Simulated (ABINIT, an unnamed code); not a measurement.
## AlHO2 (Pnnm): bands and cutoff in G0W0 with ABINIT

Wanted: a converged G0W0 gap of AlHO2 (Pnnm), or an estimate of the limit.

Method: LDA and many-body steps on it, plane waves, in ABINIT 10.8.3.

**1. The starting structure**

The structure is orthorhombic, space group Pnnm (No. 58). Conventional cell: a = 4.186 Å, b = 4.734 Å, c = 2.863 Å, α = 90.00°, β = 90.00°, γ = 90.00°. Nearest to Al lie 6 O at 1.93 to 1.96 Å. Nearest to H lie 2 O at 1.21 Å. O has 1 H at 1.21 Å and 3 Al at 1.93 to 1.96 Å nearest. Farther neighbours and most contacts between anions are not listed.

The cell and positions are those that the Materials Project relaxed with its own functionals (PBE, PBE+U or r2SCAN), kept fixed.

**2. Empty states on the mesh, 2×2×4 mesh, 116 bands**

This step: ABINIT 10.8.3; DFT, LDA, plane waves, norm-conserving pseudopotentials.

The sums over transitions need many empty states on a uniform mesh; this step solves for them.

File run.abi:

```
acell 3*1.0 Angstrom
rprim 
  4.186247000000 0.000000000000 0.000000000000
  0.000000000000 4.734166000000 0.000000000000
  0.000000000000 0.000000000000 2.862746000000
ntypat 3
znucl 13 1 8
natom 8
typat 1 1 2 2 3 3 3 3
xred 
  0.500000000000 0.500000000000 0.500000000000
  0.000000000000 -0.000000000000 0.000000000000
  0.500000000000 -0.000000000000 0.500000000000
  0.000000000000 0.500000000000 0.000000000000
  0.739083000000 0.145168000000 0.500000000000
  0.260917000000 0.854832000000 0.500000000000
  0.760917000000 0.645168000000 0.000000000000
  0.239083000000 0.354832000000 0.000000000000
pp_dirpath "pseudos"
pseudos "Al.upf, H.upf, O.upf"
ecut 36
ngkpt 2 2 4
nshiftk 1
shiftk 0 0 0
kptopt 1
chksymbreak 0
irdden 1
istwfk *1
nband 116
prtvol 0
optdriver 6
gwr_task "HDIAGO"
paral_kgb 0
occopt 1
indata_prefix "in"
outdata_prefix "out"
tmpdata_prefix "tmp"
```

Launch:

```bash
> OMP_NUM_THREADS=1 mpirun -n 4 abinit run.abi > log
```

What it wrote:

```text
.Version 10.8.3 of ABINIT. v10.8.2 released Aug 2026.

 Symmetries : space group Pn n m (# 58); Bravais oP (primitive ortho.)
[... echo of the input left out ...]
== DATASET  1 ==================================================================
-   mpi_nproc: 4, omp_nthreads: 1 (-1 if OMP is not activated)

--- !DatasetInfo
iteration_state: {dtset: 1, }
dimensions: {natom: 8, nkpt: 12, mband: 116, nsppol: 1, nspinor: 1, nspden: 1, mpw: 3976, }
cutoff_energies: {ecut:  36.0, pawecutdg:  -1.0, }
[...]
Direct band gap semiconductor
 Fundamental gap:     5.900 (eV)
   VBM:     4.444 (eV) at k: [ 0.0000E+00,  0.0000E+00,  0.0000E+00]
   CBM:    10.344 (eV) at k: [ 0.0000E+00,  0.0000E+00,  0.0000E+00]
 Direct gap:         5.900 (eV) at k: [ 0.0000E+00,  0.0000E+00,  0.0000E+00]

== END DATASET(S) ==============================================================
================================================================================

 -outvars: echo values of variables after computation  --------
           etotal      0.0000000000E+00
            nband         116
             nkpt          12
          spgroup          58
 [... the other variables as echoed above ...]

 Calculation completed.
```

Run time: 2 min. Hardware: 4 MPI ranks of Arm Neoverse V2, shared host; peak memory 3.6 GiB.

Numbers from this step:

```
gap                                                           : 5.900 eV
k of the valence top                                          : 0, 0, 0
k of the conduction bottom                                    : 0, 0, 0
least direct gap                                              : 5.900 eV
k points computed                                             : 12
lowest point of the top converged band, above the valence top : 69.2230 eV
```

On this mesh the gap is 5.900 eV.

The density comes from a self-consistent run that is not shown.

**3. Screening, 2×2×4 mesh, 27 bands, screening to 62.6 eV**

The RPA dielectric matrix is built and inverted for each q.

This step: RPA screening on LDA, plane waves, norm-conserving pseudopotentials.

run.abi, as its differences from that of step 2:

```diff
@@ -26,10 +26,11 @@
 chksymbreak 0
-irdden 1
 istwfk *1
-nband 116
-prtvol 0
-optdriver 6
-gwr_task "HDIAGO"
-paral_kgb 0
 occopt 1
+irdwfk 1
+optdriver 3
+nband 27
+ecuteps 2.3
+inclvkb 2
+awtr 1
+symchi 1
 indata_prefix "in"
```

What it wrote:

```text
.Version 10.8.3 of ABINIT. v10.8.2 released Aug 2026.

 Symmetries : space group Pn n m (# 58); Bravais oP (primitive ortho.)
[... echo of the input left out ...]
== DATASET  1 ==================================================================
-   mpi_nproc: 4, omp_nthreads: 1 (-1 if OMP is not activated)

--- !DatasetInfo
iteration_state: {dtset: 1, }
dimensions: {natom: 8, nkpt: 12, mband: 27, nsppol: 1, nspinor: 1, nspden: 1, mpw: 3976, }
cutoff_energies: {ecut:  36.0, pawecutdg:  -1.0, }
electrons: {nelect:   3.20000000E+01, charge:   0.00000000E+00, occopt:   1.00000000E+00, tsmear:   1.00000000E-02, }

 SCREENING: Calculation of the susceptibility and dielectric matrices

 Based on a program developped by R.W. Godby, V. Olevano, G. Onida, and L. Reining.
 Incorporated in ABINIT by V. Olevano, G.-M. Rignanese, and M. Torrent.
.Using double precision arithmetic ; gwpc =  8

[... cell and pseudopotentials left out ...]
--------------------------------------------------------------------------------

 ==== K-mesh for the wavefunctions ====
 Number of points in the irreducible wedge :    12
[... list of points left out ...]
 Together with  8 symmetry operations and time-reversal symmetry
 yields    16 points in the full Brillouin Zone.

 ==== Q-mesh for the screening function ====
 Number of points in the irreducible wedge :    12
[... list of points left out ...]
 Together with  8 symmetry operations and time-reversal symmetry
 yields    16 points in the full Brillouin Zone.

 setmesh: FFT mesh size selected  =    30x   32x   20
          total number of points  =        19200

 vcoul_init : cutoff-mode = AUXILIARY_FUNCTION
 q-points for optical limit:   1
     1)      0.000010    0.000020    0.000030

- screening: taking advantage of time-reversal symmetry
- Maximum band index for partially occupied states nbvw = 16
- Remaining bands to be divided among processors   nbcw = 11
- Number of bands treated by each node ~2

 Number of electrons calculated from density =   32.0000; Expected =   32.0000
 average of density, n =  0.083580
 r_s =    1.4188
 omega_plasma =   27.8873 [eV]

 calculating chi0 at frequencies [eV] :
  1    0.000000E+00    0.000000E+00
  2    0.000000E+00    2.788732E+01

--------------------------------------------------------------------------------
  q-point number  1        q = ( 0.000000, 0.000000, 0.000000) [r.l.u.]
--------------------------------------------------------------------------------
[... chi0 elements left out ...]
 For q-point:  0.000010 0.000020 0.000030
  dielectric constant =   2.8422
  dielectric constant without local fields =   2.8956

  Average fulfillment of the sum rule on Im[epsilon] for q-point    1 :     16.79  [%]
[... wings left out ...]
  q-point number  2        q = ( 0.500000, 0.000000, 0.000000) [r.l.u.]
--------------------------------------------------------------------------------
[... chi0 elements left out ...]
  Average fulfillment of the sum rule on Im[epsilon] for q-point    2 :     28.44  [%]

 [... 10 further q-points ...]
```

Wall time 5.5 s (4 MPI ranks); peak memory 0.6 GiB.

This step gave:

| Item | Value |
| --- | --- |
| ε∞ with local fields, on this mesh, along the program's q direction | 2.842 |
| the same without local fields | 2.896 |
| plasma frequency | 27.89 eV |
| plane waves in the screening matrix | 69 |

Local fields lower ε∞ by 2 %. On a Γ-centred mesh this coarse the value itself is usually too large, while a short band sum pulls it down.

**4. 27 bands, 62.6 eV**

The self-energy is evaluated for the states that the input lists, and the levels follow from it, in one-shot runs by the linearised quasiparticle equation.

This step: G0W0 on LDA, plane waves, norm-conserving pseudopotentials.

run.abi, as its differences from that of step 3:

```diff
@@ -29,8 +29,15 @@
 irdwfk 1
-optdriver 3
+optdriver 4
 nband 27
+gwcalctyp 0
+ecutsigx 36
+symsigma 1
+nkptgw 1
+kptgw 
+  0.0000000000 0.0000000000 0.0000000000
+bdgw 
+  15 18
 ecuteps 2.3
-inclvkb 2
-awtr 1
-symchi 1
+irdscr 1
+ppmodel 1
 indata_prefix "in"
```

What it wrote:

```text
.Version 10.8.3 of ABINIT. v10.8.2 released Aug 2026.

 Symmetries : space group Pn n m (# 58); Bravais oP (primitive ortho.)
[... echo of the input left out ...]
== DATASET  1 ==================================================================
-   mpi_nproc: 4, omp_nthreads: 1 (-1 if OMP is not activated)

--- !DatasetInfo
iteration_state: {dtset: 1, }
dimensions: {natom: 8, nkpt: 12, mband: 27, nsppol: 1, nspinor: 1, nspden: 1, mpw: 3976, }
cutoff_energies: {ecut:  36.0, pawecutdg:  -1.0, }
electrons: {nelect:   3.20000000E+01, charge:   0.00000000E+00, occopt:   1.00000000E+00, tsmear:   1.00000000E-02, }

 SIGMA: Calculation of the GW corrections

 Based on a program developped by R.W. Godby, V. Olevano, G. Onida, and L. Reining.
 Incorporated in ABINIT by V. Olevano, G.-M. Rignanese, and M. Torrent.
.Using double precision arithmetic ; gwpc =  8

[... cell and pseudopotentials left out ...]
--------------------------------------------------------------------------------

 ==== K-mesh for the wavefunctions ====
 Number of points in the irreducible wedge :    12
[... list of points left out ...]
 Together with  8 symmetry operations and time-reversal symmetry
 yields    16 points in the full Brillouin Zone.

 ==== Q-mesh for screening function ====
 Number of points in the irreducible wedge :    12
[... list of points left out ...]
 Together with  8 symmetry operations and time-reversal symmetry
 yields    16 points in the full Brillouin Zone.

 vcoul_init : cutoff-mode = AUXILIARY_FUNCTION
 q-points for optical limit:   1
     1)      0.000010    0.000020    0.000030
 setmesh: FFT mesh size selected  =    48x   54x   32
          total number of points  =        82944

 Number of electrons calculated from density =   32.0000; Expected =   32.0000
 average of density, n =  0.083580
 r_s =    1.4188
 omega_plasma =   27.8873 [eV]

 === KS Band Gaps ===
  >>>> For spin  1
   Minimum direct gap =   5.9000 [eV], located at k-point      :   0.0000  0.0000  0.0000
   Fundamental gap    =   5.9000 [eV], Top of valence bands at :   0.0000  0.0000  0.0000
                                       Bottom of conduction at :   0.0000  0.0000  0.0000
 SIGMA fundamental parameters:
 PLASMON POLE MODEL  1
 number of plane-waves for SigmaX                 3947
 number of plane-waves for SigmaC and W             69
 number of plane-waves for wavefunctions          3947
 number of bands                                    27
 number of independent spin polarizations            1
 number of spinorial components                      1
 number of k-points in IBZ                          12
 number of q-points in IBZ                          12
 number of symmetry operations                       8
 number of k-points in BZ                           16
 number of q-points in BZ                           16
 number of frequencies for dSigma/dE                 9
 frequency step for dSigma/dE [eV]                0.25
 number of omega for Sigma on real axis              0
 max omega for Sigma on real axis  [eV]           0.00
 zcut for avoiding poles [eV]                     0.10

 EPSILON^-1 parameters (SCR file):
 dimension of the eps^-1 matrix on file             69
 dimension of the eps^-1 matrix used                69
 number of plane-waves for wavefunctions          3947
 number of bands                                    27
 number of q-points in IBZ                          12
 number of frequencies                               2
 number of real frequencies                          1
 number of imag frequencies                          1

 matrix elements of self-energy operator (all in [eV])

 Perturbative Calculation

--- !SelfEnergy_ee
iteration_state: {dtset: 1, }
kpoint     : [   0.000,    0.000,    0.000, ]
spin       : 1
KS_gap     :    5.900
QP_gap     :    9.048
Delta_QP_KS:    3.148
data: !SigmaeeData |
     Band     E0 <VxcDFT>   SigX SigC(E0)      Z dSigC/dE  Sig(E)    E-E0       E
       15   4.397 -20.446 -25.821   4.403   0.820  -0.219 -21.243  -0.797   3.600
       16   4.444 -20.694 -25.955   4.371   0.823  -0.215 -21.427  -0.732   3.711
       17  10.344 -14.137  -8.926  -2.422   0.866  -0.155 -11.721   2.416  12.760
       18  13.181 -10.275  -4.623  -2.328   0.884  -0.131  -7.337   2.938  16.119

== END DATASET(S) ==============================================================
================================================================================

 -outvars: echo values of variables after computation  --------
           etotal      0.0000000000E+00
            nband          27
             nkpt          12
          spgroup          58
 [... the other variables as echoed above ...]

 Calculation completed.
```

The job ended after 2.5 s (4 MPI ranks; peak memory 0.16 GiB).

Numbers from this step:

```
G0W0 gap on the points computed              : 9.049 eV
starting gap on the mesh                     : 5.900 eV
k of the valence top                         : 0, 0, 0
k of the conduction bottom                   : 0, 0, 0
Z at the valence top                         : 0.823
Z at the conduction bottom                   : 0.866
least direct G0W0 gap on the computed points : 9.049 eV
```

The gap on the mesh goes from 5.90 eV to 9.05 eV, a correction of +3.15 eV.

**5. Screening, 2×2×4 mesh, 53 bands, screening to 114.3 eV**

This step: RPA screening on LDA, plane waves, norm-conserving pseudopotentials.

run.abi, as its differences from that of step 4:

```diff
@@ -29,15 +29,8 @@
 irdwfk 1
-optdriver 4
-nband 27
-gwcalctyp 0
-ecutsigx 36
-symsigma 1
-nkptgw 1
-kptgw 
-  0.0000000000 0.0000000000 0.0000000000
-bdgw 
-  15 18
-ecuteps 2.3
-irdscr 1
-ppmodel 1
+optdriver 3
+nband 53
+ecuteps 4.2
+inclvkb 2
+awtr 1
+symchi 1
 indata_prefix "in"
```

What it wrote:

```text
.Version 10.8.3 of ABINIT. v10.8.2 released Aug 2026.

 Symmetries : space group Pn n m (# 58); Bravais oP (primitive ortho.)
[... echo of the input left out ...]
== DATASET  1 ==================================================================
-   mpi_nproc: 4, omp_nthreads: 1 (-1 if OMP is not activated)

--- !DatasetInfo
iteration_state: {dtset: 1, }
dimensions: {natom: 8, nkpt: 12, mband: 53, nsppol: 1, nspinor: 1, nspden: 1, mpw: 3976, }
cutoff_energies: {ecut:  36.0, pawecutdg:  -1.0, }
electrons: {nelect:   3.20000000E+01, charge:   0.00000000E+00, occopt:   1.00000000E+00, tsmear:   1.00000000E-02, }

 SCREENING: Calculation of the susceptibility and dielectric matrices

 Based on a program developped by R.W. Godby, V. Olevano, G. Onida, and L. Reining.
 Incorporated in ABINIT by V. Olevano, G.-M. Rignanese, and M. Torrent.
.Using double precision arithmetic ; gwpc =  8

[... cell and pseudopotentials left out ...]
--------------------------------------------------------------------------------

 ==== K-mesh for the wavefunctions ====
 Number of points in the irreducible wedge :    12
[... list of points left out ...]
 Together with  8 symmetry operations and time-reversal symmetry
 yields    16 points in the full Brillouin Zone.

 ==== Q-mesh for the screening function ====
 Number of points in the irreducible wedge :    12
[... list of points left out ...]
 Together with  8 symmetry operations and time-reversal symmetry
 yields    16 points in the full Brillouin Zone.

 setmesh: FFT mesh size selected  =    30x   36x   20
          total number of points  =        21600

 vcoul_init : cutoff-mode = AUXILIARY_FUNCTION
 q-points for optical limit:   1
     1)      0.000010    0.000020    0.000030

- screening: taking advantage of time-reversal symmetry
- Maximum band index for partially occupied states nbvw = 16
- Remaining bands to be divided among processors   nbcw = 37
- Number of bands treated by each node ~9

 Number of electrons calculated from density =   32.0000; Expected =   32.0000
 average of density, n =  0.083580
 r_s =    1.4188
 omega_plasma =   27.8873 [eV]

 calculating chi0 at frequencies [eV] :
  1    0.000000E+00    0.000000E+00
  2    0.000000E+00    2.788732E+01

--------------------------------------------------------------------------------
  q-point number  1        q = ( 0.000000, 0.000000, 0.000000) [r.l.u.]
--------------------------------------------------------------------------------
[... chi0 elements left out ...]
 For q-point:  0.000010 0.000020 0.000030
  dielectric constant =   3.0618
  dielectric constant without local fields =   3.2675

  Average fulfillment of the sum rule on Im[epsilon] for q-point    1 :     39.00  [%]
[... wings left out ...]
  q-point number  2        q = ( 0.500000, 0.000000, 0.000000) [r.l.u.]
--------------------------------------------------------------------------------
[... chi0 elements left out ...]
  Average fulfillment of the sum rule on Im[epsilon] for q-point    2 :     51.30  [%]

 [... 10 further q-points ...]
```

Elapsed: 13 s, on 4 MPI ranks; peak memory 0.91 GiB.

Numbers from this step:

```yaml
eps_infinity_with_local_fields_on_this_mesh_along_the_program_s_q_direction: 3.062
the_same_without_local_fields: 3.268
plasma_frequency: 27.89 eV
plane_waves_in_the_screening_matrix: 163
```

(Part 1 of 2 ends here.)

[Paths, hosts, dates, memory and timing lines, banners, echoed tables and standing remarks are left out of the program output.]

[Logs are printed without paths, hosts, clocks, repeated set-up lines and the standing remarks that a program may print on its own settings, such as how far it seeks lower states.]

[Runs of the session that timed out or met a known fault of the program may be left out.]

[Hosts, paths, dates, database ids (printed as entryN), source tags and the programs' standing remarks are cut or masked in the printed files.]

[G0W0 gaps are taken among the corrected bands and points alone; a level outside them can change the order at an edge.]

[Where the unnamed code stands beside ABINIT at settings called matched, ABINIT's density can come from a denser mesh and the files from another edition; pairs whose starting gaps differed by over 0.03 eV were left out, so agreement reads better than it is.]
